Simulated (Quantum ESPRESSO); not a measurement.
# GaP (F-43m): functionals and potentials for phonons

Aim: how far do the phonons of GaP (F-43m) hang on the functional and the potentials?

Program: Quantum ESPRESSO 7.5. Level of theory: DFT LDA, scalar-relativistic, plane waves, PseudoDojo norm-conserving pseudopotentials. Results are calculated unless marked as measured.

**Measured values to reproduce.**

“Temperature dependence of the optical phonon reflection band in GaP” (2021, arxiv:2105.06662) quotes from earlier work for GaP, zinc blende (literature value (Refs. 34, 36)): static dielectric constant (static dielectric constant (paper prints symbol eps_inf but compares …) 11.147 [Literature value printed with the symbol eps_inf, but compared with the static constant …]; Raman mode (TO at Gamma) 367.3 cm⁻¹ at 300 K; infrared mode (TO at Gamma) 366.3 ± 0.3 cm⁻¹ at 300 K.

**1. The starting structure**

Symmetry: F-43m, No. 216, cubic system. Conventional cell: a = 5.451 Å, b = 5.451 Å, c = 5.451 Å, α = 90.00°, β = 90.00°, γ = 90.00°. Ga has 4 P at 2.36 Å nearest. Nearest to P lie 4 Ga at 2.36 Å. Farther neighbours are not listed.

Coordinates:

```cif
data_structure
_symmetry_space_group_name_H-M 'F-43m'
_symmetry_Int_Tables_number 216
_cell_length_a 5.4505
_cell_length_b 5.4505
_cell_length_c 5.4505
_cell_angle_alpha 90.000
_cell_angle_beta 90.000
_cell_angle_gamma 90.000
_cell_volume 161.92
loop_
_atom_site_label
_atom_site_type_symbol
_atom_site_symmetry_multiplicity
_atom_site_Wyckoff_symbol
_atom_site_fract_x
_atom_site_fract_y
_atom_site_fract_z
_atom_site_occupancy
Ga1 Ga 4 a 0.00000 0.00000 0.00000 1
P1 P 4 d 0.25000 0.25000 0.75000 1
```

**2. A probe with smearing**

A cheap run with smearing and empty bands tells whether the crystal has a gap, which decides between fixed occupations and smearing later on.

File probe.in:

```
&CONTROL
  calculation = 'scf'
  prefix      = 'x'
  outdir      = './tmp'
  pseudo_dir  = './pseudo'
  tprnfor     = .true.
  tstress     = .true.
  verbosity   = 'high'
/
&SYSTEM
  ibrav       = 2
  celldm(1)   = 10.29995224
  nat         = 2
  ntyp        = 2
  ecutwfc     = 80.0
  occupations = 'smearing'
  smearing    = 'gaussian'
  degauss     = 0.01
/
&ELECTRONS
  conv_thr         = 1.0d-07
  mixing_beta      = 0.7
  electron_maxstep = 100
/
ATOMIC_SPECIES
 Ga     69.7230  Ga.upf
 P      30.9738  P.upf
ATOMIC_POSITIONS crystal
 Ga     0.000000000   0.000000000   0.000000000
 P      0.250000000   0.250000000   0.250000000
K_POINTS automatic
 6 6 6 0 0 0
```

Launch:

```
OMP_NUM_THREADS=1 mpirun -n 4 pw.x -nk 4 -in probe.in > probe.out
```

Output:

```text
[banners, grids, parts of the stress and lines that vanish by symmetry left out]
Program PWSCF v.7.5
     bravais-lattice index     =            2
     lattice parameter (alat)  =      10.3000  a.u.
[...]
kinetic-energy cutoff     =      80.0000  Ry
     charge density cutoff     =     320.0000  Ry
     scf convergence threshold =      1.0E-07
[...]
Exchange-correlation= SLA  PW   NOGX NOGC
                           (   1   4   0   0   0   0   0)
[...]
24 Sym. Ops. (no inversion) found
[...]
(     0          1          0      )
                  (     0          0          1      )
[...]
(  0.0000000  1.0000000  0.0000000 )
                  (  0.0000000  0.0000000  1.0000000 )
[...]
(     1          0         -1      )
                  (     0          0         -1      )
[...]
(  0.0000000  1.0000000  0.0000000 )
[...]
(    -1          0          1      )
                  (    -1          0          0      )
[...]
(  0.0000000  0.0000000  1.0000000 )
                  (  0.0000000 -1.0000000  0.0000000 )
[...]
number of k points=    16  Gaussian smearing, width (Ry)=  0.0100
[...]
End of self-consistent calculation
[...]
the Fermi energy is     8.2342 ev
!    total energy              =    -166.69658619 Ry
[...]
convergence has been achieved in   6 iterations
[...]
atom    1 type  1   force =    -0.00000000    0.00000000   -0.00000000
     atom    2 type  2   force =     0.00000000    0.00000000    0.00000000
[...]
Total force =     0.000000     Total SCF correction =     0.000000
[...]
total   stress  (Ry/bohr**3)                   (kbar)     P=      -29.08
[...]
XML data file, charge density, pseudopotentials, collected wavefunctions

   JOB DONE.
```

It took 3.6 s on 4 MPI ranks of Arm Neoverse V1, shared host; 14 s of CPU time.

Numbers from this step:

```
volume per atom   : 20.24 Å³
pressure          : -2.908 GPa
gap on the k-mesh : 1.498 eV
```

A gap of 1.5 eV opens on this mesh, so the crystal is taken as an insulator; the start stands at -2.9 GPa.

**3. Relaxing the cell and atoms**

The relaxation runs at a cutoff a fifth above that of the response, since stress converges more slowly with the basis than frequencies do. Forces and stress are brought to rest with tight thresholds.

File relax.in:

```
&CONTROL
  calculation   = 'vc-relax'
  prefix        = 'x'
  outdir        = './tmp'
  pseudo_dir    = './pseudo'
  tprnfor       = .true.
  tstress       = .true.
  forc_conv_thr = 2.0d-05
  etot_conv_thr = 1.0d-07
  nstep         = 40
/
&SYSTEM
  ibrav       = 2
  celldm(1)   = 10.29995224
  nat         = 2
  ntyp        = 2
  ecutwfc     = 96
  occupations = 'fixed'
  nbnd        = 11
/
&ELECTRONS
  conv_thr         = 1.0d-11
  mixing_beta      = 0.7
  electron_maxstep = 100
/
&IONS
/
&CELL
  press_conv_thr = 0.2
/
ATOMIC_SPECIES
 Ga     69.7230  Ga.upf
 P      30.9738  P.upf
ATOMIC_POSITIONS crystal
 Ga     0.000000000   0.000000000   0.000000000
 P      0.250000000   0.250000000   0.250000000
K_POINTS automatic
 10 10 10 0 0 0
```

Launch:

```
OMP_NUM_THREADS=1 mpirun -n 4 pw.x -nk 4 -in relax.in > relax.out
```

Output:

```text
[banners, grids, parts of the stress and lines that vanish by symmetry left out]
[banner, memory and clock lines left out]
Program PWSCF v.7.5

[...]
kinetic-energy cutoff     =      96.0000  Ry
     charge density cutoff     =     384.0000  Ry
     scf convergence threshold =      1.0E-11
[...]
energy convergence thresh.=      1.0E-07
     force convergence thresh. =      2.0E-05
     press convergence thresh. =      2.0E-01
     Exchange-correlation= SLA  PW   NOGX NOGC
                           (   1   4   0   0   0   0   0)
[...]
24 Sym. Ops. (no inversion) found
[...]
number of k points=    47
[...]
End of self-consistent calculation
[...]
highest occupied, lowest unoccupied level (ev):     7.3583    8.8206
!    total energy              =    -166.69793059 Ry
[...]
convergence has been achieved in  10 iterations
[...]
atom    1 type  1   force =    -0.00000000   -0.00000000   -0.00000000
     atom    2 type  2   force =     0.00000000    0.00000000    0.00000000
     Total force =     0.000000     Total SCF correction =     0.000000
[...]
total   stress  (Ry/bohr**3)                   (kbar)     P=      -29.06
[...]
number of bfgs steps    =   0
[...]
CELL_PARAMETERS (alat= 10.29995224)
[...]
ATOMIC_POSITIONS (crystal)
Ga              -0.0000000000       -0.0000000000        0.0000000000
P                0.2500000000        0.2500000000        0.2500000000
[...]
New effective cutoffs (rho, wfc):  386.35   96.95
[...]
End of self-consistent calculation
[...]
highest occupied, lowest unoccupied level (ev):     7.5543    8.9933
!    total energy              =    -166.69856683 Ry
[...]
convergence has been achieved in   7 iterations
[...]
atom    1 type  1   force =     0.00000000    0.00000000    0.00000000
     atom    2 type  2   force =     0.00000000    0.00000000    0.00000000
     Total force =     0.000000     Total SCF correction =     0.000000
[...]
total   stress  (Ry/bohr**3)                   (kbar)     P=      -17.26
[...]
number of bfgs steps    =   1
[...]
CELL_PARAMETERS (alat= 10.29995224)
[...]
ATOMIC_POSITIONS (crystal)
Ga              -0.0000000000       -0.0000000000        0.0000000000
P                0.2500000000        0.2500000000        0.2500000000
[...]
New effective cutoffs (rho, wfc):  391.88   98.34
[...]
End of self-consistent calculation
[...]
highest occupied, lowest unoccupied level (ev):     7.8411    9.2451
!    total energy              =    -166.69888470 Ry
[...]
convergence has been achieved in   9 iterations
[...]
atom    1 type  1   force =    -0.00000000   -0.00000000   -0.00000000
     atom    2 type  2   force =     0.00000000   -0.00000000    0.00000000
     Total force =     0.000000     Total SCF correction =     0.000000
[...]
total   stress  (Ry/bohr**3)                   (kbar)     P=        1.15
[...]
number of bfgs steps    =   2
[...]
CELL_PARAMETERS (alat= 10.29995224)
[...]
ATOMIC_POSITIONS (crystal)
[...]
New effective cutoffs (rho, wfc):  391.54   98.25
[...]
End of self-consistent calculation
[...]
highest occupied, lowest unoccupied level (ev):     7.8232    9.2294
!    total energy              =    -166.69888601 Ry
[...]
convergence has been achieved in   7 iterations
[...]
atom    1 type  1   force =    -0.00000000    0.00000000   -0.00000000
     atom    2 type  2   force =     0.00000000    0.00000000   -0.00000000
     Total force =     0.000000     Total SCF correction =     0.000000
[...]
total   stress  (Ry/bohr**3)                   (kbar)     P=       -0.04
[...]
number of bfgs steps    =   3
[...]
small trust_radius: resetting bfgs history
[...]
CELL_PARAMETERS (alat= 10.29995224)
[...]
ATOMIC_POSITIONS (crystal)
[...]
New effective cutoffs (rho, wfc):  391.54   98.25
[...]
End of self-consistent calculation
[...]
highest occupied, lowest unoccupied level (ev):     7.8235    9.2296
!    total energy              =    -166.69888601 Ry
[...]
convergence has been achieved in   4 iterations
[...]
atom    1 type  1   force =     0.00000000    0.00000000   -0.00000000
     atom    2 type  2   force =    -0.00000000   -0.00000000    0.00000000
     Total force =     0.000000     Total SCF correction =     0.000000
[...]
total   stress  (Ry/bohr**3)                   (kbar)     P=       -0.02
[...]
bfgs converged in   5 scf cycles and   4 bfgs steps
[...]
End of BFGS Geometry Optimization
     Final enthalpy           =    -166.6988860102 Ry
     File ./tmp/x.bfgs deleted, as requested
[...]
CELL_PARAMETERS (alat= 10.29995224)
[...]
ATOMIC_POSITIONS (crystal)
Ga              -0.0000000000       -0.0000000000        0.0000000000
P                0.2500000000        0.2500000000        0.2500000000
[...]
Final scf calculation at the relaxed structure.
[...]
kinetic-energy cutoff     =      96.0000  Ry
     charge density cutoff     =     384.0000  Ry
     scf convergence threshold =      1.0E-13
[...]
press convergence thresh. =      2.0E-01
     Exchange-correlation= SLA  PW   NOGX NOGC
                           (   1   4   0   0   0   0   0)
[...]
24 Sym. Ops. (no inversion) found
[...]
number of k points=    47
[...]
c_bands:  1 eigenvalues not converged
[...]
End of self-consistent calculation
[...]
highest occupied, lowest unoccupied level (ev):     7.8235    9.2296
!    total energy              =    -166.69888394 Ry
[...]
convergence has been achieved in  12 iterations
[...]
atom    1 type  1   force =     0.00000000    0.00000000    0.00000000
     atom    2 type  2   force =    -0.00000000   -0.00000000   -0.00000000
     Total force =     0.000000     Total SCF correction =     0.000000
[...]
total   stress  (Ry/bohr**3)                   (kbar)     P=       -0.02
[...]
XML data file, charge density, pseudopotentials, collected wavefunctions
```

Elapsed: 59 s, on 4 MPI ranks; 3.9 min of CPU time.

Step by step:

```tsv
step	energy less that of the first step (eV)	largest force (eV/Å)	pressure (GPa)	volume (Å³)
1	0.0000	0.0000	-2.91	40.48
2	-0.0087	0.0000	-1.73	39.88
3	-0.0130	0.0000	0.11	39.04
4	-0.0130	0.0000	0.00	39.09
5	-0.0130	0.0000	0.00	39.09
6	-0.0130	0.0000	0.00	39.09
```

```tsv
conventional cell, symmetrised	before	after	change
a (Å)	5.451	5.387	-1.2 %
b (Å)	5.451	5.387	-1.2 %
c (Å)	5.451	5.387	-1.2 %
volume (Å³/atom)	20.24	19.55	-3.4 %
```

The relaxed structure:

```cif
data_structure
_symmetry_space_group_name_H-M 'P 1'
_symmetry_Int_Tables_number 1
_cell_length_a 3.8095
_cell_length_b 3.8095
_cell_length_c 3.8095
_cell_angle_alpha 60.000
_cell_angle_beta 60.000
_cell_angle_gamma 60.000
_cell_volume 39.09
loop_
_atom_site_label
_atom_site_type_symbol
_atom_site_fract_x
_atom_site_fract_y
_atom_site_fract_z
_atom_site_occupancy
Ga1 Ga 0.00000 0.00000 0.00000 1
P2 P 0.25000 0.25000 0.25000 1
```

The last row of the table of steps is pw.x's closing run on a basis chosen anew for the final cell, so its energy can jump.

Read from the output:

- volume per atom: 19.55 Å³
- pressure: -0.002 GPa
- gap on the k-mesh: 1.406 eV

The volume changes by -3.4 % from the cell with which this run began.

**4. Ground state**

The response is built on this ground state, so it is converged far tighter than an energy would need. With a gap, occupations are fixed, which also allows the response to an electric field.

File scf.in:

```
&CONTROL
  calculation = 'scf'
  prefix      = 'x'
  outdir      = './tmp'
  pseudo_dir  = './pseudo'
  tprnfor     = .true.
  tstress     = .true.
/
&SYSTEM
  ibrav       = 2
  celldm(1)   = 10.18089484
  nat         = 2
  ntyp        = 2
  ecutwfc     = 80.0
  occupations = 'fixed'
  nbnd        = 11
/
&ELECTRONS
  conv_thr         = 1.0d-12
  mixing_beta      = 0.7
  electron_maxstep = 100
/
ATOMIC_SPECIES
 Ga     69.7230  Ga.upf
 P      30.9738  P.upf
ATOMIC_POSITIONS crystal
 Ga     0.000000000   0.000000000   0.000000000
 P      0.250000000   0.250000000   0.250000000
K_POINTS automatic
 12 12 12 0 0 0
```

Launch:

```
OMP_NUM_THREADS=1 mpirun -n 4 pw.x -nk 4 -in scf.in > scf.out
```

Output:

```text
[banners, grids, parts of the stress and lines that vanish by symmetry left out]
[banner, memory and clock lines left out]
Program PWSCF v.7.5

[...]
kinetic-energy cutoff     =      80.0000  Ry
     charge density cutoff     =     320.0000  Ry
     scf convergence threshold =      1.0E-12
[...]
Exchange-correlation= SLA  PW   NOGX NOGC
                           (   1   4   0   0   0   0   0)
[...]
24 Sym. Ops. (no inversion) found
[...]
number of k points=    72
[...]
c_bands:  1 eigenvalues not converged
[...]
End of self-consistent calculation
[...]
highest occupied, lowest unoccupied level (ev):     7.8233    9.2162
!    total energy              =    -166.69887524 Ry
[...]
convergence has been achieved in   9 iterations
[...]
atom    1 type  1   force =     0.00000000   -0.00000000    0.00000000
     atom    2 type  2   force =    -0.00000000    0.00000000   -0.00000000
     Total force =     0.000000     Total SCF correction =     0.000000
[...]
total   stress  (Ry/bohr**3)                   (kbar)     P=       -0.27
[...]
XML data file, charge density, pseudopotentials, collected wavefunctions
```

The job ended after 15 s (4 MPI ranks; 61 s of CPU time).

Numbers from this step:

- pressure: -0.02700 GPa
- gap on the k-mesh: 1.393 eV

The cell stands at -0.027 GPa, close enough for phonons.

(Continued in part 2 of 6.)

[Host names and launcher messages were left out of these logs when they were recorded.]

[Logs are printed without paths, hosts, clocks, repeated set-up lines and the standing remarks that a program may print on its own settings, such as how far it seeks lower states.]

[Hosts, paths, dates, database ids (printed as entryN), source tags and the programs' standing remarks are cut or masked in the printed files.]
